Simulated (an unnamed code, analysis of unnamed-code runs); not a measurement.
# V_O (0) in a 24-atom cell of YPO4 (I4_1/amd)

Wanted: the geometry of V_O at charge 0 in YPO4 (I4_1/amd), and the states that it brings. We take a cell of 24 host atoms with 1 O taken out.

Program: the unnamed code. Level of theory: plane-wave PAW DFT, LDA; relaxation and single points of a defect supercell. Results are calculated unless marked as measured.

### 1. Set-up

The cell holds 23 atoms: 4 Y, 4 P and 15 O. Its edges and angles: a = 6.812 Å, b = 6.812 Å, c = 5.961 Å, α = 90.0°, β = 90.0°, γ = 90.0°. It derives from YPO4 (space group I4_1/amd). Nearest the centre at fractional (0.176, 0.500, 0.589): P5 at 1.54 Å, Y2 at 2.27 Å, Y3 at 2.35 Å, O13 at 2.40 Å, O20 at 2.56 Å, O18 at 2.56 Å, O16 at 2.74 Å, O10 at 2.92 Å.

The host's dielectric constants go in as inputs: (3.21, 3.21, 3.63) for the electrons alone, (8.66, 8.66, 9.87) with the ions, from a response run on this crystal (DFPT, PBEsol) at that run's own cell.

The cell's shortest repeat is 6.0 Å.

### 2. Relaxation, LDA

Random displacements of about 0.03 Å break the site symmetry at the start, so that the relaxation can reach a distorted minimum if there is one. Forces are taken at the zone centre alone.

q0.relax_smeared/input.yaml reads:

```yaml
crystal:
  lattice:
    - [6.81200322, 0.0, 0.0]
    - [0.0, 6.81200322, 0.0]
    - [0.0, 0.0, 5.96132021]
  atoms:
    - { symbol: "Y", position: [0.0, 0.0, 0.0] }
    - { symbol: "Y", position: [0.5, 0.5, 0.5] }
    - { symbol: "Y", position: [0.0, 0.5, 0.25] }
    - { symbol: "Y", position: [0.5, 0.0, 0.75] }
    - { symbol: P, position: [0.0, 0.5, 0.75] }
    - { symbol: P, position: [0.5, 0.0, 0.25] }
    - { symbol: P, position: [0.0, 0.0, 0.5] }
    - { symbol: P, position: [0.5, 0.5, 0.0] }
    - { symbol: O, position: [0.0, 0.82377219, 0.33892027] }
    - { symbol: O, position: [0.5, 0.32377219, 0.83892027] }
    - { symbol: O, position: [0.17622781, 0.5, 0.58892027] }
    - { symbol: O, position: [0.67622781, 0.0, 0.08892027] }
    - { symbol: O, position: [0.32377219, 0.0, 0.08892027] }
    - { symbol: O, position: [0.82377219, 0.5, 0.58892027] }
    - { symbol: O, position: [0.0, 0.17622781, 0.33892027] }
    - { symbol: O, position: [0.5, 0.67622781, 0.83892027] }
    - { symbol: O, position: [0.32377219, 0.5, 0.16107973] }
    - { symbol: O, position: [0.82377219, 0.0, 0.66107973] }
    - { symbol: O, position: [0.0, 0.67622781, 0.91107973] }
    - { symbol: O, position: [0.5, 0.17622781, 0.41107973] }
    - { symbol: O, position: [0.0, 0.32377219, 0.91107973] }
    - { symbol: O, position: [0.5, 0.82377219, 0.41107973] }
    - { symbol: O, position: [0.17622781, 0.0, 0.66107973] }
    - { symbol: O, position: [0.67622781, 0.5, 0.16107973] }
  supercell: [1, 1, 1]
  defects: [{ vacancy: 10 }]
basis:
  ecutwfc: 420
  xc_grid: 2
hamiltonian:
  xc: lda
kpoints:
  mp_grid: { grid: [1, 1, 1] }
scf:
  occupations: { method: fermi_dirac, width: 0.01 }
  max_iter: 80
output:
  forces: true
  charged_corrections: { epsilon: [3.21, 3.21, 3.63], static_epsilon: [8.66, 8.66, 9.87] }
relax:
  f_tol: 0.01
  max_steps: 80
  random_displacement: { amplitude: 0.03, seed: 8 }
checkpoint:
  write: "../q0.relax_smeared.run"
  compress: false
  write_wavefunctions: true
  write_every: 100000
```

Started as:

```
> dft run input.yaml --threads 4 --pin off --max-ram 7536MiB --backend cpu --events-out ev --progress --plain --runs-dir out
```

Numbers of over 12 decimals in the logs are rounded to 6 here.

Log:

```text
[... repeated set-up lines and file paths are left out, and long positions are rounded to six places ...]
Engine: dft, x86_64-unknown-linux-gnu
Pseudopotentials: kind: paw
Pseudopotential: Y, paw, valence charge 11, recommended cutoff 420 eV (normal), Y.paw
Pseudopotential: P, paw, valence charge 5, recommended cutoff 420 eV (normal), P.paw
Pseudopotential: O, paw, valence charge 6, recommended cutoff 420 eV (normal), O.paw
Functional definition: SPW92
  exchange = slater_x
  correlation = pw_c
Crystal: 23 atoms, lattice volume = 276.625 Å³
Basis set: ecut = 420 eV, 5375 PW (Γ), exchange–correlation on 96×96×80 points (8 copies of the dense FFT grid, shifted against one another)
Bands: 100, of which v1, the nominal top of the filled ones, is band 77 counted from 1 (76 counted from 0)
Symmetry: 1 space group operations
k-points: 1
Non-local potential: Y, projectors of the file, l = 0: 3, l = 1: 2, l = 2: 2, l = 3: 1
Non-local potential: P, projectors of the file, l = 0: 2, l = 1: 2, l = 2: 2
Non-local potential: O, projectors of the file, l = 0: 2, l = 1: 2, l = 2: 1
PAW form: soft (Blöchl's): semilocal exchange-correlation on the pseudo side does not see the compensation charge
PAW frozen core: Y, regenerated for the run's functional, and the local potential with it (the file was generated under x = pbe(κ = 0.804, μ = 0.219515), c = pbe(β = 0.066725))
PAW frozen core: P, regenerated for the run's functional, and the local potential with it (the file was generated under x = pbe(κ = 0.804, μ = 0.219515), c = pbe(β = 0.066725))
PAW frozen core: O, regenerated for the run's functional, and the local potential with it (the file was generated under x = pbe(κ = 0.804, μ = 0.219515), c = pbe(β = 0.066725))
PAW one-centre angular grid: Y, 590 points (default); XC on 64 Gauss nodes
PAW one-centre angular grid: P, 110 points (default); XC on 64 Gauss nodes
PAW one-centre angular grid: O, 110 points (default); XC on 64 Gauss nodes
Initial density: superposition of atomic densities (neutral atoms: chi_scale 0, normalization atom), corrected by the library's trained network
Initial wavefunctions: pseudopotential atomic-orbital guess
Functional: x = slater, c = lda
SCF iter   1: F=—  HF=-26246.020425 eV  |F-HF|=—  |Δ(HF+E_count)|=         —  Δρ=1.48e-2  dr2=5.31e-1  ethr=1.77e-3  ⟨swp⟩=8.0  Hψ=490  notcnv=0  defer=6
preconditioner: auto → Resta (q_TF=auto, 2.475 Å⁻¹)  ε∞=3.7  [insulator: Δε(μ)=4.126 eV  Ē_g=16.301 eV  σ=0.010 eV  W_gap=1.00  n_scr=72 (ndim 8)  ℏωp=27.0 eV  f_vac=0.030  D(μ)=0.00/eV (n_scr^D=0)  ε∞_Penn≈3.7]
SCF iter   2: F=—  HF=-26245.884708 eV  |F-HF|=—  |Δ(HF+E_count)|=   1.36e-1  Δρ=4.61e-3  dr2=3.92e-2  ethr=3.44e-4  ⟨swp⟩=3.0  Hψ=172  notcnv=0  defer=17
SCF iter   3: F=—  HF=-26245.875624 eV  |F-HF|=—  |Δ(HF+E_count)|=   9.08e-3  Δρ=2.13e-3  dr2=1.21e-2  ethr=2.55e-5  ⟨swp⟩=3.0  Hψ=129  notcnv=0  defer=17
SCF iter   4: F=—  HF=-26245.872225 eV  |F-HF|=—  |Δ(HF+E_count)|=   3.40e-3  Δρ=4.35e-4  dr2=6.50e-4  ethr=7.86e-6  ⟨swp⟩=4.0  Hψ=138  notcnv=0  defer=17
SCF iter   5: F=—  HF=-26245.872120 eV  |F-HF|=—  |Δ(HF+E_count)|=   1.06e-4  Δρ=2.81e-4  dr2=1.74e-4  ethr=4.22e-7  ⟨swp⟩=2.0  Hψ=163  notcnv=0  defer=17
SCF iter   6: F=—  HF=-26245.872083 eV  |F-HF|=—  |Δ(HF+E_count)|=   3.63e-5  Δρ=5.89e-5  dr2=8.25e-6  ethr=1.13e-7  ⟨swp⟩=2.0  Hψ=141  notcnv=0  defer=17
SCF iter   7: F=-26245.872083 eV  HF=-26245.872083 eV  |F-HF|=7.54e-7  |Δ(HF+E_count)|=   5.36e-8  Δρ=2.34e-5  dr2=1.31e-6  ethr=1.62e-9  ⟨swp⟩=6.0  Hψ=335  notcnv=0
SCF 1 converged in 7 iterations: F = -26245.872083 eV  dr2 = 1.31e-6
  greatest PAW one-centre occupation: 0.993 electrons in one spin orbital (limit 2), on the Y atom at site 1 (counted from 0), in its partial waves of l = 0
relax step   1: F+E_penalty+E_count = -26245.87208251 eV  Δ(F+E_penalty+E_count) = +0.000e0 eV  max|allowed force component| = 4.999e0 eV/Å  Δτ_max = 0.0000 Å  (7 SCF iters, dr2 threshold 2.50e-6 eV, accepted)
[... the SCF cycles and remarks between the steps are left out from here to the last step ...]
relax step   2: F+E_penalty+E_count = -26246.48858437 eV  Δ(F+E_penalty+E_count) = -6.165e-1 eV  max|allowed force component| = 2.589e0 eV/Å  Δτ_max = 0.1902 Å  (6 SCF iters, dr2 threshold 1.00e-4 eV, accepted)
relax step   3: F+E_penalty+E_count = -26246.65935281 eV  Δ(F+E_penalty+E_count) = -1.708e-1 eV  max|allowed force component| = 7.062e-1 eV/Å  Δτ_max = 0.2000 Å  (7 SCF iters, dr2 threshold 1.00e-4 eV, accepted)
relax step   4: F+E_penalty+E_count = -26246.76031890 eV  Δ(F+E_penalty+E_count) = -1.010e-1 eV  max|allowed force component| = 5.255e-1 eV/Å  Δτ_max = 0.1020 Å  (6 SCF iters, dr2 threshold 3.71e-5 eV, accepted)
relax step   5: F+E_penalty+E_count = -26246.80642134 eV  Δ(F+E_penalty+E_count) = -4.610e-2 eV  max|allowed force component| = 1.642e-1 eV/Å  Δτ_max = 0.0723 Å  (5 SCF iters, dr2 threshold 2.05e-5 eV, accepted)
relax step   6: F+E_penalty+E_count = -26246.81400741 eV  Δ(F+E_penalty+E_count) = -7.586e-3 eV  max|allowed force component| = 4.060e-2 eV/Å  Δτ_max = 0.0348 Å  (6 SCF iters, dr2 threshold 2.63e-6 eV, accepted)
relax step   7: F+E_penalty+E_count = -26246.81480210 eV  Δ(F+E_penalty+E_count) = -7.947e-4 eV  max|allowed force component| = 2.913e-2 eV/Å  Δτ_max = 0.0156 Å  (7 SCF iters, dr2 threshold 1.03e-7 eV, accepted)
SCF iter   1: F=—  HF=-26246.814993 eV  |F-HF|=—  |Δ(HF+E_count)|=         —  Δρ=4.08e-4  dr2=2.19e-4  ethr=1.47e-6  ⟨swp⟩=5.0  Hψ=266  notcnv=0  defer=17
SCF iter   2: F=—  HF=-26246.814949 eV  |F-HF|=—  |Δ(HF+E_count)|=   4.43e-5  Δρ=2.17e-4  dr2=6.01e-5  ethr=1.42e-7  ⟨swp⟩=2.0  Hψ=141  notcnv=0  defer=17
SCF iter   3: F=—  HF=-26246.814932 eV  |F-HF|=—  |Δ(HF+E_count)|=   1.63e-5  Δρ=7.85e-5  dr2=1.32e-5  ethr=3.90e-8  ⟨swp⟩=2.0  Hψ=144  notcnv=0  defer=17
SCF iter   4: F=—  HF=-26246.814929 eV  |F-HF|=—  |Δ(HF+E_count)|=   3.27e-6  Δρ=1.33e-5  dr2=3.54e-7  ethr=8.56e-9  ⟨swp⟩=2.0  Hψ=140  notcnv=0  defer=17
SCF iter   5: F=-26246.814929 eV  HF=-26246.814929 eV  |F-HF|=2.50e-8  |Δ(HF+E_count)|=   2.27e-8  Δρ=4.67e-6  dr2=5.19e-8  ethr=6.49e-11  ⟨swp⟩=6.0  Hψ=352  notcnv=0
SCF 8 converged in 5 iterations: F = -26246.814929 eV  dr2 = 5.19e-8
relax step   8: F+E_penalty+E_count = -26246.81492893 eV  Δ(F+E_penalty+E_count) = -1.268e-4 eV  max|allowed force component| = 6.609e-3 eV/Å  Δτ_max = 0.0039 Å  (5 SCF iters, accepted)
NSCF: frozen V_eff on 1 k-points
the band table was solved once a step of the walk had ended and its energy, with any forces and stress, was formed, with the checks that follow a solve (494 applications of the Hamiltonian). They found nothing against the state; [...]
SCF converged after 5 iterations
Free energy (F): -26246.814929 eV
Harris-Foulkes:  -26246.814929 eV  (|F-HF|=2.50e-8)
Internal energy: -26246.814929 eV  (E = F + TS)
E sigma→0 (E₀):  -26246.814929 eV
Fermi energy:    9.956019 eV
--- Per-component energies (eV) ---
  E_band       = -591.129381
  E_kinetic    = 4194.645963
  E_local      = -8262.285907  (includes V_loc(G=0)·N_el)
  E_nonlocal   = 1093.432928
  E_hartree    = 2832.884780
  E_xc         = -2036.909502
  E_vxc        = -2459.747082  (∫ρ·V_xc dr)
  E_paw        = -15274.433543  (= ΣΔE_a)
  E_vpaw       = -822.985550  (= ΣTr[D̂ρ^β])
  E_aug_tail   = 0.038575  (compensation charges beyond the density's cutoff)
  E_ewald      = -8797.429794
  E_core_change = 3.241571  (= ΣΔE_core)
  E_smearing   = -0.000000  (= −TS)
  E_closure    = -0.000000  (closes the sum)
  Σ components = -26246.814929   (vs F -26246.814929, Δ=0.00e0)
--- Forces (eV/Å), atoms counted from 1 ---
  atom   1  Y     -0.00215170    -0.00036864    -0.00199606
  atom   2  Y      0.00103081    -0.00260033    -0.00628861
  atom   3  Y     -0.00661377     0.00036768     0.00390323
  atom   4  Y      0.00032771     0.00002625     0.00179773
  atom   5  P     -0.00635830     0.00070365    -0.00105349
  atom   6  P     -0.00013704    -0.00005978     0.00020034
  atom   7  P      0.00024757     0.00057864    -0.00041237
  atom   8  P      0.00445446     0.00027294    -0.00104940
  atom   9  O      0.00007270    -0.00209046    -0.00042958
  atom  10  O      0.00087312     0.00046335    -0.00068341
  atom  11  O     -0.00051752    -0.00037483    -0.00027944
  atom  12  O      0.00115817    -0.00027560    -0.00040271
  atom  13  O      0.00061731     0.00187274     0.00572738
  atom  14  O      0.00056097    -0.00003279    -0.00020050
  atom  15  O      0.00055242    -0.00047545     0.00025553
  atom  16  O     -0.00296858     0.00011824    -0.00318215
  atom  17  O      0.00077659     0.00034972     0.00127328
  atom  18  O      0.00225870     0.00160785     0.00081370
  atom  19  O     -0.00019080     0.00019474    -0.00101777
  atom  20  O      0.00300615    -0.00024500     0.00014373
  atom  21  O     -0.00022289    -0.00018145    -0.00083862
  atom  22  O      0.00052122     0.00036553     0.00184045
  atom  23  O      0.00259406    -0.00023249     0.00178718
  max |Σ_I F_I| component: 1.09e-4 eV/Å
--- Band table (eV) ---
  k-point 0: bands = ["-33.2110", "-33.0887", "-32.9270", "-32.7708", [... 92 left out ...] "14.9014", "15.1352", "15.4702", "15.5191"]
--- Relaxed structure (8 steps of the walk, 8 accepted, 0 SCFs on fresh bases) ---
  F+E_penalty+E_count = -26246.81492893 eV   max|allowed force component| = 6.609e-3 eV/Å
  atoms:
    - { symbol: Y, position: [-0.000753, -0.000286, -0.001841] }
    - { symbol: Y, position: [0.509804, 0.499891, 0.516773] }
    - { symbol: Y, position: [-0.004795, 0.499710, 0.239585] }
    - { symbol: Y, position: [0.498619, -0.000127, 0.753626] }
    - { symbol: P, position: [0.023538, 0.499697, 0.729782] }
    - { symbol: P, position: [0.499020, -0.000124, 0.254742] }
    - { symbol: P, position: [-0.000794, -0.000270, 0.498373] }
    - { symbol: P, position: [0.491342, 0.499865, 0.008933] }
    - { symbol: O, position: [0.000461, 0.820707, 0.342712] }
    - { symbol: O, position: [0.488194, 0.322547, 0.848800] }
    - { symbol: O, position: [0.677704, -0.000112, 0.097881] }
    - { symbol: O, position: [0.320866, -0.000125, 0.098343] }
    - { symbol: O, position: [0.827483, 0.499694, 0.581039] }
    - { symbol: O, position: [0.000450, 0.178775, 0.342745] }
    - { symbol: O, position: [0.488202, 0.677189, 0.848802] }
    - { symbol: O, position: [0.317558, 0.499853, 0.171084] }
    - { symbol: O, position: [0.820055, -0.000289, 0.654589] }
    - { symbol: O, position: [0.006235, 0.676734, 0.898637] }
    - { symbol: O, position: [0.498988, 0.179243, 0.411030] }
    - { symbol: O, position: [0.006201, 0.322683, 0.898676] }
    - { symbol: O, position: [0.499001, 0.820494, 0.411001] }
    - { symbol: O, position: [0.178800, -0.000275, 0.653549] }
    - { symbol: O, position: [0.672910, 0.499878, 0.157382] }
```

Elapsed: 3.3 s, on 4 threads of Intel Xeon 6975P-C (Granite Rapids), shared host; peak memory 0.47 GiB; 10 s of CPU time.

Step by step:

```tsv
step	energy less that of the first step (eV)	largest force component (eV/Å)
1	0.0000	4.9993
2	-0.6165	2.5891
3	-0.7873	0.7062
4	-0.8882	0.5255
5	-0.9343	0.1642
6	-0.9419	0.0406
7	-0.9427	0.0291
8	-0.9428	0.0066
```

The atoms that moved most (Å, from the sites as typed, ahead of the random displacement, the mean shift of all atoms taken out):

```tsv
atom	dx	dy	dz	length
P5	0.162	-0.001	-0.122	0.203
Y2	0.068	0.001	0.099	0.120
O15	-0.079	0.008	0.058	0.098
O10	-0.079	-0.007	0.058	0.098
O18	0.044	0.005	-0.076	0.087
O20	0.044	-0.006	-0.075	0.087
P8	-0.058	0.000	0.052	0.078
O16	-0.041	0.000	0.058	0.071
```

The relaxed structure:

```xyz
23
Lattice="6.8120 0.0000 0.0000 0.0000 6.8120 0.0000 0.0000 0.0000 5.9613" Properties=species:S:1:pos:R:3 pbc="T T T"
Y    -0.0051   -0.0020   -0.0110
Y     3.4728    3.4053    3.0807
Y    -0.0327    3.4040    1.4282
Y     3.3966   -0.0009    4.4926
P     0.1603    3.4039    4.3505
P     3.3993   -0.0008    1.5186
P    -0.0054   -0.0018    2.9710
P     3.3470    3.4051    0.0533
O     0.0031    5.5907    2.0430
O     3.3256    2.1972    5.0600
O     4.6165   -0.0008    0.5835
O     2.1857   -0.0009    0.5863
O     5.6368    3.4039    3.4638
O     0.0031    1.2178    2.0432
O     3.3256    4.6130    5.0600
O     2.1632    3.4050    1.0199
O     5.5862   -0.0020    3.9022
O     0.0425    4.6099    5.3571
O     3.3991    1.2210    2.4503
O     0.0422    2.1981    5.3573
O     3.3992    5.5892    2.4501
O     1.2180   -0.0019    3.8960
O     4.5839    3.4052    0.9382
```

The largest force component ends at 0.0066 eV/Å, within the tolerance of 0.01 eV/Å. The energy fell by 0.94 eV, counted from the randomly displaced start.

Neighbours of the ideal centre at the end:

```tsv
atom	distance (Å)
P5	1.337
Y2	2.313
O13	2.376
Y3	2.420
O18	2.490
O20	2.492
O16	2.670
O9	2.891
O15	2.894
O14	2.894
O10	2.894
```

[end of part 1 of 2]

[Logs are printed without paths, hosts, clocks, repeated set-up lines and the standing remarks that a program may print on its own settings, such as how far it seeks lower states.]

[Hosts, paths, dates, database ids (printed as entryN), source tags and the programs' standing remarks are cut or masked in the printed files.]

[A defect's name tells the site on which it was built; relaxed atoms can leave that site.]

[For some hosts the program warned that the k-mesh of the response run may be too coarse for force constants and the static dielectric constant; such warnings are not shown here.]
